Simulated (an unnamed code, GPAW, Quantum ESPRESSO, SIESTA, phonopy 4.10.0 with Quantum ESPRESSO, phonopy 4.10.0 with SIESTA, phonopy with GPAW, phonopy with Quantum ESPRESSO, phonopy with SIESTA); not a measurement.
# BeS (F-43m): phonons from several programs

How far do programs and bases agree on the phonons of BeS (F-43m)?

Method: DFT PBE, plane waves, GBRV ultrasoft pseudopotentials (first level), in Quantum ESPRESSO 7.5.

Report form: the programs' logs are mostly left out.

The database entry behind the starting cell differs from later determinations by our own check (0.1 to 0.3 % short, probably kX units), so it need not match the best structure at ambient conditions.

## (1) Starting point

It takes space group F-43m (No. 216, cubic). Conventional cell: a = 4.850 Å, b = 4.850 Å, c = 4.850 Å, α = 90.00°, β = 90.00°, γ = 90.00°. Be has 4 S at 2.10 Å nearest. Nearest to S lie 4 Be at 2.10 Å. Farther neighbours and most contacts between anions are not listed.

## (2) A probe with smearing

A cheap run with smearing and empty bands tells whether the crystal has a gap, which sets the smearing width and the k meshes later on.

This step: DFT PBE, scalar-relativistic, plane waves, PAW; PAW set soft_1 (unnamed code).

The input, input.yaml:

```yaml
crystal:
  lattice:
    - [-2.425, 0.0, 2.425]
    - [0.0, 2.425, 2.425]
    - [-2.425, 2.425, 0.0]
  atoms:
    - { symbol: Be, position: [0.0, 0.0, 0.0] }
    - { symbol: S, position: [0.25, 0.25, 0.25] }
kpoints:
  mp_grid: { grid: [6, 6, 6] }
hamiltonian:
  xc: pbe
  pseudopotentials: { kind: paw, paw: { folder: soft_1 } }
scf:
  occupations: { method: gaussian, width: 0.1 }
output:
  forces: true
  stress: true
  eigenvalues: true
```

Run with:

```bash
$ dft run input.yaml --threads 4 --pin off --max-ram 9216MiB --backend cpu --events-out ev --progress --plain --runs-dir out
```

Run time: 0.26 s. Hardware: 4 threads of Arm Neoverse V2, shared host; peak memory 0.24 GiB.

Worked out from the results:

* pressure: 1.564 GPa
* gap on the k-mesh: 3.110 eV
* volume per atom: 14.26 Å³

A gap of 3.1 eV opens on this mesh, so the crystal is taken as an insulator; the start stands at 1.6 GPa.

## (3) Relaxing the cell, Quantum ESPRESSO PBE

A level has its own equilibrium cell, which is sought here; levels that aren't relaxed below take the first one's cell. Plane waves with GBRV ultrasoft potentials: the basis doesn't move with the atoms and converges with the cutoff.

This step: DFT PBE, plane waves, GBRV ultrasoft pseudopotentials (Quantum ESPRESSO 7.5).

The input, relax.py:

```python
import os
import numpy as np
from ase.io import read, write
from ase.calculators.espresso import Espresso, EspressoProfile
from ase.constraints import FixSymmetry
from ase.optimize import BFGS
from ase.filters import FrechetCellFilter

def calculator(label):
    return Espresso(profile=EspressoProfile(command='mpirun -n 4 pw.x -nk 4', pseudo_dir=os.path.abspath('pseudo')), directory=label,
                    pseudopotentials={'Be': 'Be.upf', 'S': 'S.upf'}, kpts=(8, 8, 8),
                    input_data=dict(ecutwfc=61.0, ecutrho=366.0, occupations='smearing', smearing='gaussian', degauss=0.002, conv_thr=1e-10,
                                    mixing_beta=0.7, electron_maxstep=200, tprnfor=True, tstress=True))

atoms = read('POSCAR')
atoms.set_constraint(FixSymmetry(atoms, symprec=1e-3))
atoms.calc = calculator('relax')
opt = BFGS(FrechetCellFilter(atoms), trajectory='relax.traj')
if not opt.run(fmax=0.002, steps=80):
    raise RuntimeError('relaxation not converged')
print('cell', atoms.cell.cellpar().round(4), 'volume per atom', round(atoms.get_volume() / len(atoms), 4))
```

The input, POSCAR:

```
Be S 
 1.0000000000000000
    -2.4249999999999998    0.0000000000000000    2.4249999999999998
     0.0000000000000000    2.4249999999999998    2.4249999999999998
    -2.4249999999999998    2.4249999999999998    0.0000000000000000
 Be  S  
   1   1
Direct
 -0.0000000000000000  0.0000000000000000 -0.0000000000000000
  0.2500000000000000  0.2500000000000000  0.2500000000000000
```

Run with:

```bash
$ python relax.py
```

Relaxation path:

| step | energy less that of the first step (eV) | volume (Å³) |
| --- | --- | --- |
| 1 | 0.0000 | 28.52 |
| 2 | -0.0008 | 28.61 |
| 3 | -0.0025 | 29.00 |

| conventional cell, symmetrised | before | after | change |
| --- | --- | --- | --- |
| a (Å) | 4.850 | 4.877 | +0.6 % |
| b (Å) | 4.850 | 4.877 | +0.6 % |
| c (Å) | 4.850 | 4.877 | +0.6 % |
| volume (Å³/atom) | 14.26 | 14.50 | +1.7 % |

The relaxed structure:

```xyz
2
Lattice="-2.4386 0.0000 2.4386 0.0000 2.4386 2.4386 -2.4386 2.4386 0.0000" Properties=species:S:1:pos:R:3 pbc="T T T"
Be    0.0000    0.0000    0.0000
S    -1.2193    1.2193    1.2193
```

Numbers from this step:

| Item | Value |
| --- | --- |
| volume per atom | 14.50 Å³ |

The cutoff is raised for this step, since the stress converges more slowly than the forces and a low one would shrink the cell.

## (4) Displaced cells, Quantum ESPRESSO PBE (own cell)

Moving one atom of a 2×2×2 supercell by 0.01 Å and reading all forces gives a row of force constants; symmetry keeps the number of cells small.

The input, forces.py:

```python
import os
import numpy as np
from ase.io import read, write
from ase.calculators.espresso import Espresso, EspressoProfile
from glob import glob

def calculator(label):
    return Espresso(profile=EspressoProfile(command='mpirun -n 4 pw.x -nk 4', pseudo_dir=os.path.abspath('pseudo')), directory=label,
                    pseudopotentials={'Be': 'Be.upf', 'S': 'S.upf'}, kpts=(4, 4, 4),
                    input_data=dict(ecutwfc=45.0, ecutrho=270.0, occupations='smearing', smearing='gaussian', degauss=0.002, conv_thr=1e-10,
                                    mixing_beta=0.7, electron_maxstep=200, tprnfor=True, tstress=False))

forces = []
for name in sorted(glob('POSCAR-*')):
    atoms = read(name, format='vasp')
    atoms.calc = calculator(name.replace('POSCAR', 'disp'))
    forces.append(atoms.get_forces())
    print(name, 'energy', round(atoms.get_potential_energy(), 6), 'eV  largest force', round(float(abs(forces[-1]).max()), 5), 'eV/A', flush=True)
np.save('forces.npy', np.array(forces))
```

The input, POSCAR:

```
Be S 
 1.0000000000000000
    -2.4386302000000000    0.0000000000000000    2.4386301999999991
     0.0000000000000000    2.4386301999999995    2.4386302000000000
    -2.4386302000000000    2.4386301999999986    0.0000000000000000
 Be  S  
   1   1
Direct
 -0.0000000000000000  0.0000000000000000  0.0000000000000000
  0.2500000000000001  0.2500000000000000  0.2500000000000000
```

The input, displace.py:

```python
import phonopy
from phonopy.interface.calculator import read_crystal_structure, write_supercells_with_displacements

cell, info = read_crystal_structure('POSCAR', interface_mode='vasp')
ph = phonopy.Phonopy(cell, supercell_matrix=[2, 2, 2], primitive_matrix='P')
ph.generate_displacements(distance=0.01)
write_supercells_with_displacements('vasp', ph.supercell, ph.supercells_with_displacements)
ph.save('phonopy_disp.yaml')
print(len(ph.supercells_with_displacements), 'displaced supercells of', len(ph.supercell), 'atoms')
```

Run with:

```bash
$ python displace.py
$ python forces.py
```

The largest force components lie between 0.064 and 0.081 eV/Å. The forces are taken at 45 Ry, well under the cutoff of the relaxation, so they carry a larger basis error.

## (5) Force constants by phonopy, Quantum ESPRESSO PBE (own cell)

Forces over shifts give the constants, symmetry fills in the rest, and the drift of the forces is removed so that the acoustic modes vanish at Γ. Only wavevectors that fit the supercell are exact.

The input, phonons.py:

```python
import numpy as np
import phonopy

ph = phonopy.load('phonopy_disp.yaml', produce_fc=False, is_nac=False)
f = np.load('forces.npy')
ph.forces = f - f.mean(axis=1, keepdims=True)
ph.produce_force_constants()
ph.symmetrize_force_constants()
ph.run_mesh([2, 2, 2], is_gamma_center=True)
for q, w, x in zip(ph.mesh.qpoints, ph.mesh.weights, ph.mesh.frequencies):
    print('q', np.round(q, 4), 'weight', w, 'THz', np.round(x, 3))
ph.run_mesh([15, 15, 15], is_gamma_center=True)
ph.run_thermal_properties(temperatures=[100, 300], cutoff_frequency=0.05)
for t, F, S, C in zip(*ph.thermal_properties.thermal_properties):
    print(f'T {t:.0f} K  F {F:.3f} kJ/mol  S {S:.3f} J/K/mol  Cv {C:.3f} J/K/mol')
```

Run with:

```bash
$ python phonons.py
```

Numbers from this step:

```yaml
share_of_modes_beyond_3i_cm_minus1_on_the_dense_interpolated_mesh: 0
mean_frequency: 397.4 cm⁻¹
debye_temperature_second_moment: 802 K
logarithmic_mean_frequency: 353.6 cm⁻¹
lowest_frequency_on_the_path: 0 cm⁻¹
highest_optical_zone_centre_mode_no_lo_to_term: 558.3 cm⁻¹
lowest_optical_zone_centre_mode: 558.3 cm⁻¹
lowest_mode_on_the_q_mesh_acoustic_ones_at_the_zone_centre_apart: 164.4 cm⁻¹
zero_point_energy_per_atom: 73.91 meV
heat_capacity_at_300_k: 18.23 J/(mol atoms K)
vibrational_entropy_at_300_k: 15.63 J/(mol atoms K)
```

No LO-TO term; unit eigenvectors of the mass-weighted matrix. Modes at Γ, with each element's share of the kinetic energy:

| mode | frequency (cm⁻¹) | symmetry | Be % | S % |
| --- | --- | --- | --- | --- |
| 1 | 0.0 | T2 | 22 | 78 |
| 2 | 0.0 | T2 | 22 | 78 |
| 3 | 0.0 | T2 | 22 | 78 |
| 4 | 558.3 | T2 | 78 | 22 |
| 5 | 558.3 | T2 | 78 | 22 |
| 6 | 558.3 | T2 | 78 | 22 |

Displacements in mode 5 (558.3 cm⁻¹), the largest set to 1:
```
Be1  0.00  1.00 -0.22
S2   0.00 -0.28  0.06
```

Frequencies (cm⁻¹) at each irreducible wavevector; negative means imaginary. Frequencies by wavevector:

| q (fractions) | star | mode 1 | mode 2 | mode 3 | mode 4 | mode 5 | mode 6 |
| --- | --- | --- | --- | --- | --- | --- | --- |
| 0 0 0 | 1 | 0 | 0 | 0 | 558.3 | 558.3 | 558.3 |
| -0.5 0 0 | 4 | 164.4 | 164.4 | 367.5 | 537 | 537 | 603.3 |
| -0.5 -0.5 0 | 3 | 233.2 | 233.2 | 368.1 | 499.6 | 499.6 | 649.3 |

Phonopy, no LO-TO term. Phonon branches along the path, in cm⁻¹:

| point | branch 1 | branch 2 | branch 3 | branch 4 | branch 5 | branch 6 |
| --- | --- | --- | --- | --- | --- | --- |
| Γ | 0 | 0 | 0 | 558 | 558 | 558 |
| halfway | 158 | 158 | 265 | 534 | 534 | 606 |
| X | 233 | 233 | 368 | 500 | 500 | 649 |
| halfway | 229 | 254 | 361 | 503 | 508 | 639 |
| U | 215 | 290 | 345 | 511 | 530 | 613 |
| jump to K | 215 | 290 | 345 | 511 | 530 | 613 |
| halfway | 128 | 191 | 276 | 545 | 548 | 584 |
| Γ | 0 | 0 | 0 | 558 | 558 | 558 |
| halfway | 114 | 114 | 257 | 548 | 548 | 582 |
| L | 164 | 164 | 368 | 537 | 537 | 603 |
| halfway | 195 | 249 | 352 | 523 | 554 | 588 |
| W | 263 | 268 | 338 | 506 | 564 | 585 |
| halfway | 249 | 249 | 355 | 503 | 520 | 629 |
| X | 233 | 233 | 368 | 500 | 500 | 649 |

The phonon density of states has structure finer than the step of the table below, so its rows give means over 20 cm⁻¹, whole bins alone (the curve runs from -10 to 678 cm⁻¹). Peaks (cm⁻¹: height): Be 544.1: 0.0430, 591.7: 0.0296; S 215.1: 0.0133, 340.6: 0.0245, 544.1: 0.00919.

Phonopy on the run's constants, 21x21x21 mesh, Gaussian sigma 4.9 cm-1. The phonon density of states by wavenumber; means over each step; values in 1/cm⁻¹/cell:

| wavenumber (cm⁻¹) | Be | S |
| --- | --- | --- |
| 0 | 2.2e-6 | 1.3e-5 |
| 20 | 2.5e-5 | 8.6e-5 |
| 40 | 9.0e-5 | 3.2e-4 |
| 60 | 2.0e-4 | 7.1e-4 |
| 80 | 3.5e-4 | 0.00127 |
| 100 | 6.0e-4 | 0.00221 |
| 120 | 9.1e-4 | 0.00340 |
| 140 | 0.00140 | 0.00537 |
| 160 | 0.00230 | 0.00908 |
| 180 | 0.00294 | 0.0120 |
| 200 | 0.00295 | 0.0125 |
| 220 | 0.00286 | 0.0128 |
| 240 | 0.00214 | 0.0108 |
| 260 | 0.00150 | 0.00909 |
| 280 | 0.00123 | 0.00865 |
| 300 | 4.7e-4 | 0.00454 |
| 320 | 4.1e-4 | 0.00669 |
| 340 | 4.9e-4 | 0.0201 |
| 360 | 1.2e-4 | 0.00921 |
| 380 | 1.8e-6 | 3.0e-4 |
| 400 | 0 | 0 |
| 420 | 0 | 0 |
| 440 | 0 | 0 |
| 460 | 0 | 0 |
| 480 | 3.2e-5 | 7.7e-6 |
| 500 | 0.00729 | 0.00187 |
| 520 | 0.0229 | 0.00547 |
| 540 | 0.0365 | 0.00791 |
| 560 | 0.0164 | 0.00267 |
| 580 | 0.0139 | 0.00141 |
| 600 | 0.0216 | 0.00129 |
| 620 | 0.00737 | 3.0e-4 |
| 640 | 0.00297 | 5.0e-5 |
| 660 | 1.6e-4 | 5.7e-7 |

Harmonic thermodynamic functions per atom, summed by phonopy over a mesh off the zone centre; melting is ignored. Thermodynamic functions:

| T (K) | F_vib (meV/atom) | S (J/mol-atom/K) | C_V (J/mol-atom/K) |
| --- | --- | --- | --- |
| 0 | 73.91 | 0 | 0 |
| 50 | 73.85 | 0.447 | 1.356 |
| 100 | 73.11 | 2.674 | 5.672 |
| 200 | 67.06 | 9.161 | 13.52 |
| 300 | 54.15 | 15.63 | 18.23 |
| 400 | 34.96 | 21.25 | 20.7 |
| 500 | 10.39 | 26.03 | 22.07 |
| 600 | -18.77 | 30.13 | 22.88 |
| 700 | -51.89 | 33.7 | 23.4 |
| 800 | -88.49 | 36.85 | 23.74 |
| 900 | -128.2 | 39.66 | 23.99 |
| 1000 | -170.6 | 42.2 | 24.16 |

The lowest mode on the 2×2×2 mesh, acoustic ones at Γ apart, lies at 164 cm⁻¹.

## (6) Relaxing the cell, SIESTA PBE SZP

A level has its own equilibrium cell, which is sought here; levels that aren't relaxed below take the first one's cell. Strictly confined atomic orbitals (SZP) keep the basis small; forces then carry an error of the basis and a ripple from the real-space grid.

This step: DFT PBE, numerical atomic orbitals (SZP), PseudoDojo norm-conserving pseudopotentials converted to PSML (SIESTA 5.4.2).

The input, relax.py:

```python
import os
import numpy as np
from ase.io import read, write
from ase.units import Rydberg
from ase.calculators.siesta import Siesta
from ase.calculators.siesta.parameters import Species
from ase.constraints import FixSymmetry
from ase.optimize import BFGS
from ase.filters import FrechetCellFilter

def calculator(label):
    return Siesta(label='siesta', directory=label, command='mpirun -n 4 siesta < PREFIX.fdf > PREFIX.out', xc='PBE', basis_set='SZP',
                  energy_shift=0.002 * Rydberg, mesh_cutoff=800 * Rydberg, spin='non-polarized', pseudo_path=os.path.abspath('pseudo'), symlink_pseudos=True,
                  species=[Species(symbol=e, basis_set='SZP', pseudopotential=e + '.psml') for e in ['Be', 'S']],
                  fdf_arguments={'kgrid.MonkhorstPack': ['8 0 0 0.0', '0 8 0 0.0', '0 0 8 0.0'], 'SCF.DM.Tolerance': 1e-6, 'MaxSCFIterations': 200, 'SCF.MustConverge': True,
                                 'ElectronicTemperature': '0.01 eV', 'SCF.Mixer.Weight': 0.2, 'SCF.Mixer.History': 8, 'Diag.ParallelOverK': True, 'PAO.Polarization.NonPerturbative': True,
                                 'Grid.CellSampling': ['0.5 0.5 0.0', '0.5 0.0 0.5', '0.0 0.5 0.5']})

atoms = read('POSCAR')
atoms.set_constraint(FixSymmetry(atoms, symprec=1e-3))
atoms.calc = calculator('relax')
opt = BFGS(FrechetCellFilter(atoms), trajectory='relax.traj')
if not opt.run(fmax=0.002, steps=80):
    raise RuntimeError('relaxation not converged')
print('cell', atoms.cell.cellpar().round(4), 'volume per atom', round(atoms.get_volume() / len(atoms), 4))
```

POSCAR is that of step 4.

Run with:

```bash
$ python relax.py
```

The steps of the relaxation:

| step | energy less that of the first step (eV) | largest force (eV/Å) | volume (Å³) |
| --- | --- | --- | --- |
| 1 | 0.0000 | 0.0003 | 29.00 |
| 2 | -0.0004 | 0.0003 | 29.07 |
| 3 | -0.0006 | 0.0008 | 29.22 |
| 4 | -0.0006 | 0.0008 | 29.23 |

| conventional cell, symmetrised | before | after | change |
| --- | --- | --- | --- |
| a (Å) | 4.877 | 4.890 | +0.3 % |
| b (Å) | 4.877 | 4.890 | +0.3 % |
| c (Å) | 4.877 | 4.890 | +0.3 % |
| volume (Å³/atom) | 14.50 | 14.61 | +0.8 % |

The relaxed structure:

```cif
data_structure
_symmetry_space_group_name_H-M 'P 1'
_symmetry_Int_Tables_number 1
_cell_length_a 3.4576
_cell_length_b 3.4576
_cell_length_c 3.4576
_cell_angle_alpha 60.000
_cell_angle_beta 60.000
_cell_angle_gamma 60.000
_cell_volume 29.23
loop_
_atom_site_label
_atom_site_type_symbol
_atom_site_fract_x
_atom_site_fract_y
_atom_site_fract_z
_atom_site_occupancy
Be1 Be 0.00000 0.00000 0.00000 1
S2 S 0.25000 0.25000 0.25000 1
```

Numbers from this step:

* volume per atom: 14.61 Å³

Its volume is 0.8 % above that of the first level.

## (7) Displaced cells, SIESTA PBE SZP (own cell)

The input, forces.py:

```python
import os
import numpy as np
from ase.io import read, write
from ase.units import Rydberg
from ase.calculators.siesta import Siesta
from ase.calculators.siesta.parameters import Species
from glob import glob

def calculator(label):
    return Siesta(label='siesta', directory=label, command='mpirun -n 4 siesta < PREFIX.fdf > PREFIX.out', xc='PBE', basis_set='SZP',
                  energy_shift=0.002 * Rydberg, mesh_cutoff=800 * Rydberg, spin='non-polarized', pseudo_path=os.path.abspath('pseudo'), symlink_pseudos=True,
                  species=[Species(symbol=e, basis_set='SZP', pseudopotential=e + '.psml') for e in ['Be', 'S']],
                  fdf_arguments={'kgrid.MonkhorstPack': ['4 0 0 0.0', '0 4 0 0.0', '0 0 4 0.0'], 'SCF.DM.Tolerance': 1e-6, 'MaxSCFIterations': 200, 'SCF.MustConverge': True,
                                 'ElectronicTemperature': '0.01 eV', 'SCF.Mixer.Weight': 0.2, 'SCF.Mixer.History': 8, 'Diag.ParallelOverK': True, 'PAO.Polarization.NonPerturbative': True,
                                 'Grid.CellSampling': ['0.5 0.5 0.0', '0.5 0.0 0.5', '0.0 0.5 0.5']})

forces = []
for name in sorted(glob('POSCAR-*')):
    atoms = read(name, format='vasp')
    atoms.calc = calculator(name.replace('POSCAR', 'disp'))
    forces.append(atoms.get_forces())
    print(name, 'energy', round(atoms.get_potential_energy(), 6), 'eV  largest force', round(float(abs(forces[-1]).max()), 5), 'eV/A', flush=True)
np.save('forces.npy', np.array(forces))
```

The input, POSCAR:

```
Be S 
 1.0000000000000000
    -2.4448955000000003    0.0000000000000000    2.4448955000000003
     0.0000000000000000    2.4448954999999994    2.4448954999999999
    -2.4448955000000003    2.4448954999999999    0.0000000000000000
 Be  S  
   1   1
Direct
 -0.0000000000000000  0.0000000000000000  0.0000000000000000
  0.2500000000000001  0.2500000000000000  0.2500000000000000
```

displace.py is that of step 4.

Run with:

```bash
$ python displace.py
$ python forces.py
```

Worked out from the results:

| Item | Value |
| --- | --- |
| net force left over, by displaced cell | 0.00301, 0.00291 eV/Å |

The largest force components lie between 0.11 and 0.13 eV/Å.

## (8) From forces to phonons, SIESTA PBE SZP (own cell)

phonons.py is that of step 5.

Run with:

```bash
$ python phonons.py
```

Worked out from the results:

- mean frequency: 506.3 cm⁻¹
- Debye temperature (second moment): 1052 K
- logarithmic mean frequency: 426.5 cm⁻¹
- highest optical zone-centre mode (no LO-TO term): 760.8 cm⁻¹
- lowest optical zone-centre mode: 760.8 cm⁻¹
- lowest mode on the q mesh (acoustic ones at the zone centre apart): 165.0 cm⁻¹
- zero-point energy per atom: 94.16 meV
- heat capacity at 300 K: 15.49 J/(mol atoms K)
- vibrational entropy at 300 K: 13.09 J/(mol atoms K)

No LO-TO term; unit eigenvectors of the mass-weighted matrix. Modes at Γ, with each element's share of the kinetic energy:

| mode | frequency (cm⁻¹) | symmetry | Be % | S % |
| --- | --- | --- | --- | --- |
| 1 | 0.0 | T2 | 22 | 78 |
| 2 | 0.0 | T2 | 22 | 78 |
| 3 | 0.0 | T2 | 22 | 78 |
| 4 | 760.8 | T2 | 78 | 22 |
| 5 | 760.8 | T2 | 78 | 22 |
| 6 | 760.8 | T2 | 78 | 22 |

Frequencies (cm⁻¹) at each irreducible wavevector; negative means imaginary. Frequencies by wavevector:

| q (fractions) | star | mode 1 | mode 2 | mode 3 | mode 4 | mode 5 | mode 6 |
| --- | --- | --- | --- | --- | --- | --- | --- |
| 0 0 0 | 1 | 0 | 0 | 0 | 760.8 | 760.8 | 760.8 |
| -0.5 0 0 | 4 | 165 | 165 | 434.4 | 749.1 | 749.1 | 751 |
| -0.5 -0.5 0 | 3 | 232.5 | 232.5 | 447.4 | 721.8 | 721.8 | 794.2 |

Phonopy, no LO-TO term. The phonon branches at the labelled points (cm⁻¹):

| point | branch 1 | branch 2 | branch 3 | branch 4 | branch 5 | branch 6 |
| --- | --- | --- | --- | --- | --- | --- |
| Γ | 0 | 0 | 0 | 761 | 761 | 761 |
| halfway | 160 | 160 | 313 | 743 | 743 | 780 |
| X | 232 | 232 | 447 | 722 | 722 | 794 |
| halfway | 228 | 257 | 441 | 721 | 724 | 790 |
| U | 215 | 297 | 426 | 718 | 731 | 783 |
| jump to K | 215 | 297 | 426 | 718 | 731 | 783 |
| halfway | 130 | 199 | 323 | 745 | 755 | 764 |
| Γ | 0 | 0 | 0 | 761 | 761 | 761 |
| halfway | 116 | 116 | 296 | 755 | 755 | 760 |
| L | 165 | 165 | 434 | 749 | 749 | 751 |
| halfway | 198 | 262 | 421 | 726 | 742 | 772 |
| W | 270 | 273 | 422 | 725 | 725 | 779 |
| halfway | 250 | 253 | 436 | 723 | 723 | 787 |
| X | 232 | 232 | 447 | 722 | 722 | 794 |

The phonon density of states has structure finer than the step of the table below, so its rows give means over 25 cm⁻¹, whole bins alone (the curve runs from -10 to 828 cm⁻¹). Peaks (cm⁻¹: height): Be 738.3: 0.0451; S 216.6: 0.0127, 416.8: 0.0207, 743.5: 0.0104.

Phonopy on the run's constants, 19x19x19 mesh, Gaussian sigma 6.0 cm-1. Table of phonon density of states by wavenumber; means over each step; values in 1/cm⁻¹/cell:

| wavenumber (cm⁻¹) | Be | S |
| --- | --- | --- |
| 25 | 3.6e-5 | 1.2e-4 |
| 50 | 1.3e-4 | 4.7e-4 |
| 75 | 3.0e-4 | 0.00108 |
| 100 | 5.5e-4 | 0.00198 |
| 125 | 9.6e-4 | 0.00350 |
| 150 | 0.00171 | 0.00633 |
| 175 | 0.00285 | 0.0107 |
| 200 | 0.00303 | 0.0115 |
| 225 | 0.00296 | 0.0114 |
| 250 | 0.00203 | 0.00840 |
| 275 | 0.00173 | 0.00783 |
| 300 | 9.1e-4 | 0.00449 |
| 325 | 2.6e-4 | 0.00170 |
| 350 | 3.0e-4 | 0.00239 |
| 375 | 3.7e-4 | 0.00387 |
| 400 | 4.8e-4 | 0.00910 |
| 425 | 3.7e-4 | 0.0149 |
| 450 | 1.2e-5 | 0.00128 |
| 475 | 0 | 1.0e-6 |
| 500 | 0 | 0 |
| 525 | 0 | 0 |
| 550 | 0 | 0 |
| 575 | 0 | 0 |
| 600 | 0 | 0 |
| 625 | 0 | 0 |
| 650 | 0 | 0 |
| 675 | 0 | 0 |
| 700 | 0.00116 | 1.4e-4 |
| 725 | 0.0331 | 0.00566 |
| 750 | 0.0362 | 0.00845 |
| 775 | 0.0267 | 0.00442 |
| 800 | 0.00382 | 3.1e-4 |

Harmonic thermodynamic functions per atom, summed by phonopy over a mesh off the zone centre; melting is ignored. Thermodynamic functions:

| T (K) | F_vib (meV/atom) | S (J/mol-atom/K) | C_V (J/mol-atom/K) |
| --- | --- | --- | --- |
| 0 | 94.16 | 0 | 0 |
| 50 | 94.11 | 0.413 | 1.25 |
| 100 | 93.43 | 2.414 | 4.947 |
| 200 | 88.19 | 7.751 | 10.89 |
| 300 | 77.37 | 13.09 | 15.49 |
| 400 | 61.21 | 17.99 | 18.52 |
| 500 | 40.26 | 22.34 | 20.4 |
| 600 | 15.08 | 26.18 | 21.61 |
| 700 | -13.85 | 29.57 | 22.4 |
| 800 | -46.1 | 32.6 | 22.95 |
| 900 | -81.33 | 35.33 | 23.34 |
| 1000 | -119.2 | 37.81 | 23.63 |

The highest mode goes from 649 cm⁻¹ in the first level to 794 cm⁻¹, in a cell 0.8 % larger, far more than the cell should explain.

(Continued in part 2 of 2.)

[Host names and launcher messages were left out of these logs when they were recorded.]

[Logs are printed without paths, hosts, clocks, repeated set-up lines and the standing remarks that a program may print on its own settings, such as how far it seeks lower states.]

[Hosts, paths, dates, database ids (printed as entryN), source tags and the programs' standing remarks are cut or masked in the printed files.]
